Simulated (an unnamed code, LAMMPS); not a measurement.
**What do other settings change for glassy 78SiO2-12MgO-6K2O-4TiO2 (mol %) (147 atoms)?**

Density of this cell: 2.43 g/cm³. The cell holds 147 atoms: 40 Si, 6 Mg, 6 K, 2 Ti and 93 O. Cell: a = 12.817 Å, b = 12.817 Å, c = 12.817 Å, α = 90.0°, β = 90.0°, γ = 90.0°. 147 atoms (40 Si, 6 Mg, 6 K, 2 Ti, 93 O) placed at random at 2.37 g/cm³, melted at 4000 K for 10 ps at fixed volume with the Morse and Coulomb pair potential with partial charges (Pedone, Malavasi, Menziani, Cormack and Segre, J. Phys. Chem. B 110, 11780 (2006)). Quenched from 4000 K to 300 K at 50 K/ps and fixed volume, held 10 ps at zero pressure.

Geometry: as built.

Reference run: Kohn-Sham DFT, PBE, PAW (set soft_2), plane waves (unnamed code), cutoff 420 eV, Γ point, gaussian smearing of 0.05 eV.

- r.m.s. force component: 1.356 eV/Å
- pressure: 5.073 GPa
- gap (highest filled to lowest empty level): 2.12 eV
- SCF cycles: 11
- time: 13 s on 8 threads of AMD EPYC 9R45, shared host

Variants, in no order:
A. functional BLYP
B. cutoff 600 eV
C. functional r2SCAN (500 eV)

Q: Order the variants from the smallest to the largest r.m.s. change of the forces.

B, A, C.

```tsv
variant	Δ force, r.m.s. (meV/Å)	share of r.m.s. force (%)
B. cutoff 600 eV	0.6	0.0443
A. functional BLYP	40.8	3.01
C. functional r2SCAN (500 eV)	134	9.89
```

[Logs are printed without paths, hosts, clocks, repeated set-up lines and the standing remarks that a program may print on its own settings, such as how far it seeks lower states.]

[Hosts, paths, dates, database ids (printed as entryN), source tags and the programs' standing remarks are cut or masked in the printed files.]
